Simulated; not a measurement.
# Moving the knobs of a GW run on SrHfO3 (Pm-3m)

Aim: change settings of a G0W0 run on SrHfO3 (Pm-3m) and see what moves.

Calculated with an electronic-structure code; G0W0 on LDA, plane waves, PAW; PAW set soft_1.

**1. Starting point**

Symmetry: Pm-3m, No. 221, cubic system. The conventional cell has a = 4.114 Å, b = 4.114 Å, c = 4.114 Å, α = 90.00°, β = 90.00°, γ = 90.00°. Sr has 12 O at 2.91 Å nearest. Nearest to Hf lie 6 O at 2.06 Å. Nearest to O lie 2 Hf at 2.06 Å and 4 Sr at 2.91 Å. Farther neighbours and most contacts between anions are not listed.

Structure file:

```cif
data_structure
_symmetry_space_group_name_H-M 'P 1'
_symmetry_Int_Tables_number 1
_cell_length_a 4.1138
_cell_length_b 4.1138
_cell_length_c 4.1138
_cell_angle_alpha 90.000
_cell_angle_beta 90.000
_cell_angle_gamma 90.000
_cell_volume 69.62
loop_
_atom_site_label
_atom_site_type_symbol
_atom_site_fract_x
_atom_site_fract_y
_atom_site_fract_z
_atom_site_occupancy
Sr1 Sr 0.50000 0.50000 0.50000 1
Hf2 Hf 0.00000 0.00000 0.00000 1
O3 O 0.50000 0.00000 0.00000 1
O4 O 0.00000 0.50000 0.00000 1
O5 O 0.00000 0.00000 0.50000 1
```

The cell and positions come from the Crystallography Open Database and are kept as given unless a step says otherwise. Spin-orbit coupling is left out unless a step names it.

**2. The base run: 4×4×4 mesh, 158 empty bands, screening to 100 eV, PAW set soft_1 files**

G0W0 replaces the xc potential by the self-energy, built once from these orbitals. Only a window of levels is corrected, while the sums run over the empty bands that the input names. This step takes PAW set soft_1 files.

input.yaml

```yaml
crystal:
  lattice:
    - [4.1138, 0.0, 0.0]
    - [0.0, 4.1138, 0.0]
    - [0.0, 0.0, 4.1138]
  atoms:
    - { symbol: Sr, position: [0.5, 0.5, 0.5] }
    - { symbol: Hf, position: [0.0, 0.0, 0.0] }
    - { symbol: O, position: [0.5, 0.0, 0.0] }
    - { symbol: O, position: [0.0, 0.5, 0.0] }
    - { symbol: O, position: [0.0, 0.0, 0.5] }
kpoints:
  mp_grid: { grid: [4, 4, 4] }
hamiltonian:
  xc: lda
  pseudopotentials: { kind: paw, paw: { folder: soft_1 }, xc_functional: pbe }
scf:
  occupations: { method: fixed }
gw:
  n_empty_bands: 158
  ecut_chi: 100
  qp_bands: [v2, c2]
  qp_kpoints: band_edges
  screening: { model: contour_deformation }
```

Started as:

```console
> dft run input.yaml --threads 4 --pin off --max-ram 138240MiB --backend cuda --events-out ev --progress --plain --runs-dir out --devices 1 --max-vram 26GiB
```

Numbers of over 12 decimals in the logs are rounded to 6 here.

The log of the run:

```text
GPUs: using 1 of 1 available (devices: 1).
Engine: dft, x86_64-unknown-linux-gnu
Pseudopotentials: kind: paw
Pseudopotential: Sr, paw, valence charge 10, recommended cutoff 420 eV (normal), soft_1/Sr.paw
Pseudopotential: Hf, paw, valence charge 26, recommended cutoff 420 eV (normal), soft_1/Hf.paw
Pseudopotential: O, paw, valence charge 6, recommended cutoff 420 eV (normal), soft_1/O.paw
Functional definition: SPW92
  exchange = slater_x
  correlation = pw_c
device memory: the entry about to start is reckoned to put 1.4 GiB on a device that reports 72.3 GiB free (of which the cap on the GPU budget leaves the run 26.0 GiB)
GPU FFT provider: cuFFT
GPU libraries: cuBLAS 13.8.2, cuFFT 12.4.0, cuSOLVER 12.3.4
Crystal: 5 atoms, lattice volume = 69.619 Å³
Basis set: ecut = 420 eV, 1357 PW (Γ)
Bands: 33, of which v1, the nominal top of the filled ones, is band 27 counted from 1 (26 counted from 0)
Symmetry: 48 space group operations
Space group: Pm-3m (ITA 221), of the structure as read, at distance tolerance 4.1e-5 Å
k-points: 10 of 64
Non-local potential: Sr, projectors of the file, l = 0: 3, l = 1: 2, l = 2: 2
Non-local potential: Hf, projectors of the file, l = 0: 3, l = 1: 2, l = 2: 2, l = 3: 3
Non-local potential: O, projectors of the file, l = 0: 2, l = 1: 2, l = 2: 1
PAW form: soft (Blöchl's): semilocal exchange-correlation on the pseudo side does not see the compensation charge
PAW frozen core: Sr, regenerated for the run's functional, and the local potential with it (the file was generated under x = pbe(κ = 0.804, μ = 0.219515), c = pbe(β = 0.066725))
PAW frozen core: Hf, regenerated for the run's functional, and the local potential with it (the file was generated under x = pbe(κ = 0.804, μ = 0.219515), c = pbe(β = 0.066725))
PAW frozen core: O, regenerated for the run's functional, and the local potential with it (the file was generated under x = pbe(κ = 0.804, μ = 0.219515), c = pbe(β = 0.066725))
PAW one-centre angular grid: Sr, 110 points (default); XC on 64 Gauss nodes
PAW one-centre angular grid: Hf, 590 points (default); XC on 64 Gauss nodes
PAW one-centre angular grid: O, 110 points (default); XC on 64 Gauss nodes
Initial density: superposition of atomic densities (chi_scale 0.1, normalization cell, long waves kept (reshape's long-wave potential 0.00 eV rms))
Initial wavefunctions: pseudopotential atomic-orbital guess
GPU buffer pool allocated for 27000 grid points (all kernels)
GPU transforms: local potential and band sums: pruned to the plane-wave sphere, on 27×27×27
Functional: x = slater, c = lda
SCF iter   1: F=—  HF=-20598.510228 eV  |F-HF|=—  |Δ(HF+E_count)|=         —  Δρ=9.21e-2  dr2=4.90e0  ethr=3.10e-3  ⟨swp⟩=5.1  Hψ=1218  notcnv=0  defer=30
[...]
E_paw        = -10506.986606  (= ΣΔE_a)
  E_vpaw       = -253.640357  (= ΣTr[D̂ρ^β])
  E_aug_tail   = 0.002473  (compensation charges beyond the density's cutoff)
  E_ewald      = -5863.927668
  E_core_change = 3.041987  (= ΣΔE_core)
  E_smearing   = -0.000000  (= −TS)
  E_closure    = -0.000000  (closes the sum)
  Σ components = -20597.121635   (vs F -20597.121635, Δ=0.00e0)
--- Band table (eV; the first three rows and the last of 10) ---
  k-point 0: bands = [... 23 lower, 9.0500, 9.8362, 9.8362, 9.8362, 13.6639, 13.6639, 13.6639, 14.5000, ... 2 higher]
  k-point 1: bands = [... 23 lower, 8.5163, 8.6845, 9.6996, 9.6996, 13.9101, 14.9759, 14.9759, 15.5409, ... 2 higher]
  k-point 2: bands = [... 23 lower, 7.9931, 8.3731, 9.6301, 9.6301, 14.2264, 16.4163, 16.5255, 16.5255, ... 2 higher]
  k-point 9: bands = [... 23 lower, 6.5012, 10.0249, 10.0249, 10.0249, 16.1883, 16.1883, 16.1883, 18.1515, ... 2 higher]
--- G₀W₀: contour deformation, 6 samples at zero and on the imaginary axis and 1 off it, 64 q-points, 158 empty bands' worth ---
  eigenvalues of the whole cell's RPA ε∞ on this k-mesh (on a slab, of 1 + 4πα/V) = 4.4449, 4.4449, 4.4449; static W/v taken at q = 0 is 0.224975
  bands read: the sum over 185 bands ends inside a degenerate multiplet in 5 slots, whose members it reads at an even weight; the widest, k=0: bands 184 to 186 (counted from 1) at 2/3 each
  gw.qp_kpoints: band_edges: 7 of 10 stored k-points solved, in 1 pass; an edge of the gap read off the rows below is read off those points alone
    valence top: of the k-points left out ik 6 came nearest to being solved in a further pass, in band 27 (counted from 1, as in the quasiparticle table): it holds the edge there only if its correction is more favourable than any solved in that band by at least 0.515 eV; those differ by 0.100 eV
    conduction bottom: of the k-points left out ik 3 came nearest to being solved in a further pass, in band 28 (counted from 1, as in the quasiparticle table): it holds the edge there only if its correction is more favourable than any solved in that band by at least 1.490 eV; those differ by 0.286 eV
    ik  band        ε_KS         Σx   Σc(E_QP)       V_xc       Z   E_QP_lin       E_QP  E_QP is
     0    26      9.8362   -27.9716     4.7269   -22.7656  0.7651     9.3545     9.3572  root
     0    27      9.8362   -27.9716     4.7269   -22.7656  0.7651     9.3545     9.3572  root
     0    28     13.6639    -9.7614    -4.4394   -15.5334  0.8264    15.0130    14.9966  root
     0    29     13.6639    -9.7614    -4.4394   -15.5334  0.8264    15.0130    14.9966  root
     1    26      9.6996   -27.8594     4.7361   -22.6297  0.7651     9.2031     9.2060  root
     1    27      9.6996   -27.8594     4.7361   -22.6297  0.7651     9.2031     9.2060  root
     1    28     13.9101   -10.0615    -4.5152   -15.9351  0.8241    15.2862    15.2685  root
     1    29     14.9759   -11.3810    -4.4378   -17.2559  0.8103    16.4353    16.4130  root
[...]
9    26     10.0249   -25.6385     4.4934   -20.7402  0.7570     9.6179     9.6199  root
     9    27     10.0249   -25.6385     4.4934   -20.7402  0.7570     9.6179     9.6199  root
     9    28     16.1883    -7.6165    -4.5429   -13.5270  0.8300    17.5752    17.5558  root
     9    29     16.1883    -7.6165    -4.5429   -13.5270  0.8300    17.5752    17.5558  root
[key lines of the parts left out:]
SCF converged after 9 iterations
Free energy (F): -20597.121635 eV
Fermi energy:    10.024861 eV
```

It took 6.7 s on 1 × NVIDIA H100 80GB HBM3 (shared by 3 runs) with 4 threads of AMD EPYC 7R13 (Zen 3), shared host; peak memory 1.1 GiB; 8.9 s of CPU time.

Numbers from this step:

```
bands summed                                 : 185
RPA ε∞ on this mesh (eigenvalues)            : 4.445, 4.445, 4.445
plane waves in the screening matrix          : 171
q-points in the mesh                         : 64
G0W0 gap on the mesh                         : 5.377 eV
k of the valence top                         : -0.5, -0.5, -0.5
k of the conduction bottom                   : 0, 0, 0
starting gap on the mesh                     : 3.639 eV
Z at the valence top                         : 0.7570
Z at the conduction bottom                   : 0.8264
least direct G0W0 gap on the computed points : 5.639 eV
```

The gap on the mesh goes from 3.64 eV to 5.38 eV, a correction of +1.74 eV. Between the two edge states, bare exchange in place of the xc potential would open the gap by 10.67 eV, and correlation takes back 8.93 eV.

**3. Variant: accuracy level**

Changes to input.yaml since step 2:

```diff
@@ -24 +24,2 @@
   screening: { model: contour_deformation }
+accuracy: high
```

The log of the run:

```text
GPUs: using 1 of 1 available (devices: 1).
[...]
GPU FFT provider: cuFFT
GPU libraries: cuBLAS 13.8.2, cuFFT 12.4.0, cuSOLVER 12.3.4
Crystal: 5 atoms, lattice volume = 69.619 Å³
Basis set: ecut = 420 eV, 1357 PW (Γ)
Bands: 33, of which v1, the nominal top of the filled ones, is band 27 counted from 1 (26 counted from 0)
[... 1 set-up line as in the run before ...]
[...]
k-points: 10 of 64
[...]
GPU buffer pool allocated for 32768 grid points (all kernels)
[...]
SCF iter   1: F=—  HF=-20598.510229 eV  |F-HF|=—  |Δ(HF+E_count)|=         —  Δρ=9.21e-2  dr2=4.90e0  ethr=3.10e-3  ⟨swp⟩=5.1  Hψ=1218  notcnv=0  defer=30
[...]
SCF iter   9: F=-20597.121636 eV  HF=-20597.121636 eV  |F-HF|=4.46e-8  |Δ(HF+E_count)|=   1.84e-8  Δρ=8.74e-6  dr2=6.26e-8  ethr=1.85e-10  ⟨swp⟩=9.9  Hψ=1592  notcnv=0
SCF 1 converged in 9 iterations: F = -20597.121636 eV  dr2 = 6.26e-8
[...]
NSCF: frozen V_eff on 10 k-points
[...]
G₀W₀ screening: q 1/10
[... further progress lines ...]
SCF converged after 9 iterations
Free energy (F): -20597.121636 eV
[...]
Internal energy: -20597.121636 eV  (E = F + TS)
E sigma→0 (E₀):  -20597.121636 eV
Fermi energy:    10.024862 eV
[...]
--- Band table (eV; the first three rows and the last of 10) ---
  k-point 0: bands = [... 23 lower, 9.0500, 9.8362, 9.8362, 9.8362, 13.6639, 13.6639, 13.6639, 14.5000, ... 2 higher]
  k-point 1: bands = [... 23 lower, 8.5163, 8.6845, 9.6996, 9.6996, 13.9101, 14.9759, 14.9759, 15.5409, ... 2 higher]
  k-point 2: bands = [... 23 lower, 7.9931, 8.3731, 9.6301, 9.6301, 14.2264, 16.4163, 16.5255, 16.5255, ... 2 higher]
  k-point 9: bands = [... 23 lower, 6.5012, 10.0249, 10.0249, 10.0249, 16.1883, 16.1883, 16.1883, 18.1515, ... 2 higher]
[...]
0    26      9.8362   -27.9716     4.7270   -22.7656  0.7651     9.3545     9.3572  root
     0    27      9.8362   -27.9716     4.7270   -22.7656  0.7651     9.3545     9.3572  root
     0    28     13.6639    -9.7614    -4.4393   -15.5334  0.8264    15.0130    14.9966  root
     0    29     13.6639    -9.7614    -4.4393   -15.5334  0.8264    15.0130    14.9966  root
     1    26      9.6996   -27.8594     4.7362   -22.6297  0.7651     9.2032     9.2061  root
     1    27      9.6996   -27.8594     4.7362   -22.6297  0.7651     9.2032     9.2061  root
     1    28     13.9101   -10.0615    -4.5151   -15.9351  0.8241    15.2862    15.2686  root
     1    29     14.9759   -11.3810    -4.4378   -17.2559  0.8103    16.4353    16.4131  root
[...]
9    26     10.0249   -25.6385     4.4934   -20.7402  0.7569     9.6180     9.6199  root
     9    27     10.0249   -25.6385     4.4934   -20.7402  0.7569     9.6180     9.6199  root
     9    28     16.1883    -7.6165    -4.5429   -13.5270  0.8300    17.5752    17.5558  root
     9    29     16.1883    -7.6165    -4.5429   -13.5270  0.8300    17.5752    17.5558  root
```

Elapsed: 14 s, on 1 × NVIDIA H100 80GB HBM3 (shared by 3 runs) with 4 threads; peak memory 1.1 GiB; 11 s of CPU time.

The G0W0 gap on the mesh is 5.377 eV.

Against the base:

| setting | base | variant |
| --- | --- | --- |
| accuracy | - | high |

| quantity | variant | base |
| --- | --- | --- |
| starting gap on the mesh | 3.639 | 3.639 |
| G0W0 gap on the mesh | 5.377 | 5.377 |
| least direct G0W0 gap on the computed points | 5.639 | 5.639 |
| Z at the valence top | 0.757 | 0.757 |
| Z at the conduction bottom | 0.826 | 0.826 |

**4. Variant: wavefunction cutoff**

Changes to input.yaml since step 3:

```diff
@@ -24,2 +24,3 @@
   screening: { model: contour_deformation }
-accuracy: high
+basis:
+  ecutwfc: 600
```

The log of the run:

```text
GPUs: using 1 of 1 available (devices: 1).
[...]
GPU FFT provider: cuFFT
GPU libraries: cuBLAS 13.8.2, cuFFT 12.4.0, cuSOLVER 12.3.4
Crystal: 5 atoms, lattice volume = 69.619 Å³
Basis set: ecut = 600 eV, 2325 PW (Γ)
Bands: 33, of which v1, the nominal top of the filled ones, is band 27 counted from 1 (26 counted from 0)
[... 1 set-up line as in the run before ...]
[...]
k-points: 10 of 64
[...]
GPU buffer pool allocated for 46656 grid points (all kernels)
[...]
SCF iter   1: F=—  HF=-20598.523788 eV  |F-HF|=—  |Δ(HF+E_count)|=         —  Δρ=9.20e-2  dr2=4.90e0  ethr=3.10e-3  ⟨swp⟩=5.0  Hψ=1216  notcnv=0  defer=32
[...]
SCF iter   9: F=-20597.139835 eV  HF=-20597.139835 eV  |F-HF|=4.64e-8  |Δ(HF+E_count)|=   7.06e-8  Δρ=9.53e-6  dr2=7.00e-8  ethr=1.85e-10  ⟨swp⟩=10.7  Hψ=1627  notcnv=0
SCF 1 converged in 9 iterations: F = -20597.139835 eV  dr2 = 7.00e-8
[...]
G₀W₀ screening: q 1/10
[... further progress lines ...]
SCF converged after 9 iterations
Free energy (F): -20597.139835 eV
[...]
Internal energy: -20597.139835 eV  (E = F + TS)
E sigma→0 (E₀):  -20597.139835 eV
Fermi energy:    10.025255 eV
[...]
--- Band table (eV; the first three rows and the last of 10) ---
  k-point 0: bands = [... 23 lower, 9.0498, 9.8355, 9.8355, 9.8355, 13.6640, 13.6640, 13.6640, 14.5004, ... 2 higher]
  k-point 1: bands = [... 23 lower, 8.5160, 8.6842, 9.6988, 9.6988, 13.9102, 14.9761, 14.9761, 15.5411, ... 2 higher]
  k-point 2: bands = [... 23 lower, 7.9930, 8.3733, 9.6296, 9.6296, 14.2265, 16.4167, 16.5261, 16.5261, ... 2 higher]
  k-point 9: bands = [... 23 lower, 6.5012, 10.0253, 10.0253, 10.0253, 16.1882, 16.1882, 16.1882, 18.1522, ... 2 higher]
[...]
0    26      9.8355   -27.9722     4.7258   -22.7690  0.7651     9.3554     9.3581  root
     0    27      9.8355   -27.9722     4.7258   -22.7690  0.7651     9.3554     9.3581  root
     0    28     13.6640    -9.7608    -4.4434   -15.5327  0.8264    15.0088    14.9925  root
     0    29     13.6640    -9.7608    -4.4434   -15.5327  0.8264    15.0088    14.9925  root
     1    26      9.6988   -27.8598     4.7350   -22.6329  0.7651     9.2040     9.2069  root
     1    27      9.6988   -27.8598     4.7350   -22.6329  0.7651     9.2040     9.2069  root
     1    28     13.9102   -10.0609    -4.5194   -15.9343  0.8240    15.2817    15.2642  root
     1    29     14.9761   -11.3806    -4.4419   -17.2557  0.8102    16.4315    16.4093  root
[...]
9    26     10.0253   -25.6387     4.4921   -20.7425  0.7570     9.6192     9.6212  root
     9    27     10.0253   -25.6387     4.4921   -20.7425  0.7570     9.6192     9.6212  root
     9    28     16.1882    -7.6170    -4.5448   -13.5274  0.8299    17.5730    17.5537  root
     9    29     16.1882    -7.6170    -4.5448   -13.5274  0.8299    17.5730    17.5537  root
```

Elapsed: 7.2 s, on 1 × NVIDIA H100 80GB HBM3 (shared by 3 runs) with 4 threads; peak memory 1.2 GiB.

The G0W0 gap on the mesh is 5.371 eV.

Against the base:

| setting | base | variant |
| --- | --- | --- |
| typed cutoff | - | 600 |

| quantity | variant | base |
| --- | --- | --- |
| starting gap on the mesh | 3.639 | 3.639 |
| G0W0 gap on the mesh | 5.371 | 5.377 |
| least direct G0W0 gap on the computed points | 5.634 | 5.639 |
| Z at the valence top | 0.757 | 0.757 |
| Z at the conduction bottom | 0.826 | 0.826 |

**5. Outcome**

```
base                : 5.38 eV, 6.7 s
accuracy level      : 5.38 eV, 14 s
wavefunction cutoff : 5.37 eV, 7.2 s
```

In words: Accuracy level: the gap moves by +0.00 eV and the time by a factor of 2.1. Wavefunction cutoff: the gap moves by −0.01 eV (the plane-wave cutoff goes from 420 to 600 eV). All runs here use a coarse mesh and modest cutoffs; they test settings and are not final values. The 4×4×4 mesh is coarse for this cell (its supercell is 16 Å along the shortest edge). The RPA ε∞ on it, from the LDA start, is 4.44; such meshes misread the long-range screening, most where the gap is narrow. This is the ideal cubic cell; many perovskites, halides above all, are cubic only on average, and local tilts or off-centring can widen the gap. The many-body steps are scalar-relativistic: spin-orbit coupling is not in them.

[Paths, hosts, dates, memory and timing lines, banners, echoed tables and standing remarks are left out of the program output.]

[Logs are printed without paths, hosts, clocks, repeated set-up lines and the standing remarks that a program may print on its own settings, such as how far it seeks lower states.]

[Runs of the session that timed out or met a known fault of the program may be left out.]

[Cells called generated may have been cut or substituted from an entry of the Crystallography Open Database or the Materials Project.]

[Hosts, paths, dates, database ids (printed as entryN), source tags and the programs' standing remarks are cut or masked in the printed files.]
